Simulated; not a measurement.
# BaAl4 with Si on a Al site: unfolded bands, part 2 of 2

How much of the parent's band structure survives the defect in BaAl4 with Si on a Al site? Spin–orbit coupling is left out of the bands throughout.

DFT, PBE, plane-wave PAW, default files, scalar-relativistic.

So far: The host crystal; Relaxing the atoms; Effective bands.

**4. Effective bands (continued)**

Shapes are the site's partial DOS without matrix elements, which overweights lines from ligand s bands. The intensity by emission energy less the core level's binding energy, zero at the Fermi level; read off at these points; 7 of 10 lines; values in % of the unpolarised maximum:

```
emission energy less the core level's binding energy (eV)  Al K-beta  Al K-beta, E along x  Al K-beta, E along y  Al K-beta, E along z  Al L2,3  Si K-beta  Si K-beta, E along x
                                                    -29.0      0.867                 0.869                 0.869                 0.861   0.0839      0.229                 0.165
                                                    -28.0       2.81                  2.83                  2.83                  2.78    0.327      0.616                 0.414
                                                    -27.0       1.89                  1.91                  1.91                  1.86    0.196      0.443                 0.307
                                                    -26.0      0.568                 0.570                 0.570                 0.563   0.0682      0.181                 0.141
                                                    -25.0      0.285                 0.285                 0.285                 0.286   0.0536      0.128                 0.109
                                                    -24.0      0.203                 0.202                 0.202                 0.206   0.0532      0.117                 0.105
                                                    -23.0      0.175                 0.173                 0.173                 0.180   0.0572      0.119                 0.110
                                                    -22.0      0.169                 0.167                 0.167                 0.174   0.0637      0.128                 0.120
                                                    -21.0      0.176                 0.173                 0.173                 0.182   0.0726      0.141                 0.133
                                                    -20.0      0.193                 0.189                 0.189                 0.199   0.0845      0.160                 0.151
                                                    -19.0      0.220                 0.216                 0.216                 0.228    0.101      0.184                 0.174
                                                    -18.0      0.264                 0.260                 0.260                 0.273    0.123      0.218                 0.206
                                                    -17.0      0.337                 0.331                 0.331                 0.347    0.158      0.269                 0.251
                                                    -16.0      0.478                 0.471                 0.471                 0.492    0.218      0.355                 0.324
                                                    -15.0      0.864                 0.849                 0.849                 0.893    0.367      0.558                 0.480
                                                    -14.0       3.11                  3.03                  3.03                  3.27     1.69       1.56                  1.18
                                                    -13.0       8.12                  8.14                  8.14                  8.07     6.18       3.65                  2.73
                                                    -12.0       2.32                  2.36                  2.36                  2.25     1.05       1.37                  1.19
                                                    -11.0       1.35                  1.35                  1.35                  1.34    0.980       1.04                  1.05
                                                    -10.0       2.01                  1.99                  1.99                  2.07     2.74       1.40                  1.55
                                                     -9.0       6.14                  6.03                  6.03                  6.36     21.5       2.80                  3.42
                                                     -8.0       11.3                  11.8                  11.8                  10.4     50.0       8.58                  11.4
                                                     -7.0       19.7                  22.5                  22.5                  14.2     79.1       22.0                  28.9
                                                     -6.0       26.8                  27.5                  27.5                  25.3     96.6       30.6                  33.5
                                                     -5.0       30.7                  30.3                  30.3                  31.5     77.0       28.2                  28.2
                                                     -4.0       39.6                  36.3                  36.3                  46.3     77.7       39.9                  38.7
                                                     -3.0       57.7                  53.8                  53.8                  65.6     53.8       79.1                  69.0
                                                     -2.0       94.3                  89.2                  89.2                   104     34.5       93.8                  74.0
                                                     -1.7       99.7                  92.0                  92.0                   115     31.2       80.3                  63.8
                                                     -1.6       99.8                  91.4                  91.4                   117     30.4       75.2                  60.0
                                                     -1.5       98.9                  90.0                  90.0                   117     29.8       70.1                  56.3
                                                     -1.0       82.6                  74.1                  74.1                  99.5     27.2       48.1                  41.1
                                                      0.0       29.0                  27.0                  27.0                  31.6     14.0       19.2                  18.1
                                                      1.0       4.87                  4.53                  4.53                  5.37    0.462       4.04                  3.64
```

Sums over each group's atoms; left-over states aren't shared out by site. Site centres, by row:

```
group  element  shell  occupied states  centre of occupied part (eV)  centre up to the window's top (eV)
   Ba       Ba     5s            7.286                         -27.7                               -27.7
   Ba       Ba     6s            1.627                        -6.773                              -3.968
   Ba       Ba     5p            22.47                        -13.09                              -13.09
   Ba       Ba     6p            1.243                        -4.708                              -3.945
   Al       Al     3s            14.75                        -5.244                              -3.097
   Al       Al     3p            35.63                        -3.707                              -1.923
   Si       Si     3s            1.361                        -6.948                               -5.28
   Si       Si     3p            2.936                        -3.426                              -1.912
```

Shapes are the site's partial DOS without matrix elements, which overweights lines from ligand s bands. Emission peaks, by row:

```
                line  energy (eV)  height (%)
           Al K-beta        -13.1       8.334
           Al K-beta        -1.65         100
Al K-beta, E along x        -13.1       8.322
Al K-beta, E along x        -6.15       27.67
Al K-beta, E along x        -1.75       92.16
Al K-beta, E along y        -13.1       8.322
Al K-beta, E along y        -6.15       27.67
Al K-beta, E along y        -1.75       92.16
Al K-beta, E along z       -13.15       8.389
Al K-beta, E along z        -1.55         117
             Al L2,3       -13.15        6.66
             Al L2,3         -6.2         100
             Al L2,3         -4.4       84.66
           Si K-beta        -6.05       30.63
           Si K-beta         -2.3         100
Si K-beta, E along x        -6.35       35.05
Si K-beta, E along x         -2.4       79.66
Si K-beta, E along y        -6.35       35.05
Si K-beta, E along y         -2.4       79.66
Si K-beta, E along z        -2.25       141.2
             Si L2,3        -8.85         100
             Si L2,3         -6.3          21
             Si L2,3         -5.1       24.28
             Si L2,3        -0.65       11.85
```

Recipe: projected DOS times atomic cross section and asymmetry factor (linear light, 0° from the polarisation), occupied states only, Fermi edge at 20 K, a Lorentzian width of 0.05 eV growing by 0.03 eV per eV of binding energy, and a resolution of 0.3 eV. Curves are cut 10 eV under the photon energy, above any shell that the free atom's threshold puts out of reach, or at the lower edge of the window: 11.2 eV at 21.2 eV, 29.6 eV at 150 eV, 29.6 eV at 1486.7 eV, 29.6 eV at 5414.7 eV and 29.6 eV at 5950 eV. Matrix elements of the solid and inelastic losses aren't modelled, nor non-dipole terms, which matter above 3 keV.

Share of each shell in the spectrum's area (%), by photon energy:

```
shell  21.2 eV  150 eV  1486.7 eV  5414.7 eV  5950 eV
Al 3s     66.4    24.0       11.4        6.6      6.3
Al 3p     17.6    32.8        2.0        0.3      0.2
Ba 5s      0.0    17.2       21.8       30.3     31.4
Ba 5p      0.0    17.2       62.1       61.0     60.2
Ba 6p      2.8     0.1        0.2        0.1      0.1
Si 3s      5.2     3.2        1.6        1.0      1.0
Si 3p      7.4     5.1        0.4        0.1      0.0
```

Cross sections used, in Mb an electron:

```
shell  21.2 eV  150 eV  1486.7 eV  5414.7 eV  5950 eV
Al 3s     0.15   0.028     3.5e-4     1.3e-5   1.0e-5
Al 3p    0.070   0.018     4.0e-5     4.4e-7   3.1e-7
Ba 5s        -   0.044     0.0014     1.3e-4   1.1e-4
Ba 5p        -   0.029     0.0014     9.2e-5   7.3e-5
Ba 6p    0.082  0.0014     5.9e-5     4.0e-6   3.2e-6
Si 3s     0.13   0.041     5.3e-4     2.1e-5   1.6e-5
Si 3p     0.15   0.034     8.8e-5     1.1e-6   7.5e-7
```

States with weight above 0.08 nearest the zero at Γ of the zone, within the window kept, -9.0 to 3.4 eV (levels that the program groups as degenerate share a row):

```
E (eV)  weight, total
 -2.47           0.88
 -2.40           0.94
 -2.10           0.80
 -1.44           0.15
 -0.56           0.94
  0.35           0.12
  0.60           0.98
  0.63           0.83
  0.89           0.98
  2.89           0.98
```

States with weight above 0.08 nearest the zero at X of the zone, within the window kept, -9.0 to 3.4 eV (levels that the program groups as degenerate share a row):

```
E (eV)  weight, total
 -3.07           0.90
 -2.47           0.08
 -2.11           0.86
 -1.60           0.96
 -1.36           0.12
  0.85           0.88
  1.20           0.10
  1.90           0.37
  1.93           0.92
  2.15           0.61
```

States with weight above 0.08 nearest the zero at P of the zone, within the window kept, -9.0 to 3.4 eV (levels that the program groups as degenerate share a row):

```
E (eV)  weight, total
 -2.75           0.78
 -2.54           0.08
 -1.89           0.71
 -1.71           0.93
 -1.37           0.17
 -0.04           0.97
  2.25           0.23
  2.46           0.90
  2.60           0.75
  3.29           0.10
```

The largest force component on a free atom is 0.027 eV/Å, so the atoms are at rest for these settings too. At the Fermi level the DOS is 6.15 states/eV a cell, and on the broadened curves Al 3p holds 65 % of the total there.

**5. Other settings**

This step: DFT, PBE, plane-wave PAW, default files, scalar-relativistic; changed: kpoints.mp_grid.grid = [4, 4, 4].

Other settings are tried.

input.yaml

```yaml
crystal:
  lattice:
    - [4.5632883076, -4.5632883076, 0.0]
    - [-6.8449324614, -2.2816441538, 5.6775412983]
    - [-2.2816441538, -6.8449324614, -5.6775412983]
  atoms:
    - { symbol: Ba, position: [0.4983655699, 0.7458796786, 0.755980912] }
    - { symbol: Ba, position: [-0.0084668034, 0.494019088, 0.5041203214] }
    - { symbol: Ba, position: [0.5016344301, 0.255980912, 0.2458796786] }
    - { symbol: Ba, position: [0.0084668034, 0.0041203214, -0.005980912] }
    - { symbol: Al, position: [0.118163846, 0.3774209002, 0.1240645384] }
    - { symbol: Al, position: [0.6351925158, 0.1259354616, 0.8725790998] }
    - { symbol: Al, position: [0.1197690186, 0.8614131598, 0.6322416143] }
    - { symbol: Al, position: [0.6094025269, 0.6177583857, 0.3885868402] }
    - { symbol: Al, position: [0.8802309814, 0.1322416143, 0.3614131598] }
    - { symbol: Al, position: [0.3905974731, 0.8885868402, 0.1177583857] }
    - { symbol: Al, position: [0.881836154, 0.6240645384, 0.8774209002] }
    - { symbol: Al, position: [0.3648074842, 0.3725790998, 0.6259354616] }
    - { symbol: Al, position: [0.5, 0.875, 0.375] }
    - { symbol: Al, position: [0.0, 0.6357180546, 0.1357180546] }
    - { symbol: Al, position: [0.5, 0.375, 0.875] }
    - { symbol: Al, position: [0.0, 0.1142819454, 0.6142819454] }
    - { symbol: Al, position: [0.0, 0.875, 0.375] }
    - { symbol: Al, position: [0.5, 0.6301282951, 0.1301282951] }
    - { symbol: Si, position: [0.0, 0.375, 0.875] }
    - { symbol: Al, position: [0.5, 0.1198717049, 0.6198717049] }
kpoints:
  mp_grid: { grid: [4, 4, 4] }
scf:
  occupations: { method: fermi_dirac, width: 0.05 }
  n_extra_bands: 24
hamiltonian:
  xc: pbe
  pseudopotentials: { kind: paw }
output:
  forces: true
  stress: true
  eigenstates:
    kpoints:
      - [0.0, 0.0, 0.0]
      - [0.0, -0.16666667, -0.16666667]
      - [0.0, -0.33333333, -0.33333333]
      - [0.0, -0.5, -0.5]
      - [0.0, 0.33333333, 0.33333333]
      - [0.0, 0.16666667, 0.16666667]
      # [... 11 more points ...]
      - [0.3144375, 0.02834375, 0.34278125]
      - [0.41925, -0.128875, 0.290375]
    e_range: [-9.0, 4.0]
    unfold: { supercell_matrix: [[-1, 1, 0], [0, -1, -2], [-2, -1, -2]] }
```

Run with:

```console
$ dft run input.yaml --threads 4 --pin off --max-ram 12288MiB --backend cpu --events-out ev --progress --plain --runs-dir out
```

Elapsed: 22 s, on 4 threads of Intel Xeon Platinum 8559C (Emerald Rapids), shared host; peak memory 1.5 GiB.

Residual by cycle:

cycle, log10 residual and a bar from the least value:
```
        1       -1.4 ##############################
        2       -1.8 ############################
        3       -3.7 ###################
        4       -4.9 ############
        5       -6.1 #######
        6       -7.4
```

The run finished with changed settings (kpoints.mp_grid.grid = [4, 4, 4]); it serves as a test.

Side by side:

```
                    quantity   this run  sound run  difference
            free energy (eV)  -32501.38  -32501.30     -0.0740
energy at zero smearing (eV)  -32501.36  -32501.28     -0.0832
       smearing term TS (eV)   0.032382   0.050686     -0.0183
           Fermi energy (eV)     7.4011     7.3969     0.00425
      gap by band count (eV)    -1.0416    -1.0333    -0.00831
              pressure (GPa)   -0.42095   -0.43108      0.0101
```

**6. Results**

| Quantity | Value |
| --- | --- |
| least gap of the main run, on its meshes and path | under 0.05 eV or none |
| weight of the stored levels near the edges (6 eV each way at most) held by levels of under half a state | 32 %, in 21.0 levels a point |
| strongest listed peak within 13 eV of the zero, at 1486.7 eV | 6.2 eV binding, mostly Al 3s |
| strongest listed peak within 13 eV of the zero, at 21.2 eV | 6.2 eV binding, mostly Al 3s |

**Reading.** In BaAl4 with Si on a Al site, 45 % of the unfolded weight of the stored levels near the edges (6 eV each way at most) lies in levels of weight 0.8 or more, which follow one band of the small cell, and 32 % in levels under 0.5 (counting the strongest levels, 40 or so a point); close or degenerate levels can share a band's weight without a visible splitting, and the cell has no clear gap on its mesh. At 21.2 eV the valence spectrum has its highest listed peaks within 10.8 eV at 2.1 eV (mixed, Al 3s leading), 3.1 eV (Al 3s), 4.3 eV (Al 3s), 6.2 eV (Al 3s) and 7.3 eV (Al 3s). The shell named is the one with most of the intensity, cross sections included, not always the one with most states there. The structure comes from a computed Materials Project entry, not from a measurement. Spin–orbit coupling is left out, which matters for the heavy atoms here. Point labels of the unfolded spectra are those of the small cell's ideal zone; band tables of other cells use their own zones, and a strained cell shifts the points a little. One cell of 20 atoms and one direction of each star were sampled; over many such cells the split levels would merge into broadened bands.

[Logs are printed without paths, hosts, clocks, repeated set-up lines and the standing remarks that a program may print on its own settings, such as how far it seeks lower states.]

[Hosts, paths, dates, database ids (printed as entryN), source tags and the programs' standing remarks are cut or masked in the printed files.]

[Maps of the electrostatic potential energy from the program leave out the sawtooth potential of an applied field or a dipole correction, so their vacuum need not be flat; work functions include it.]
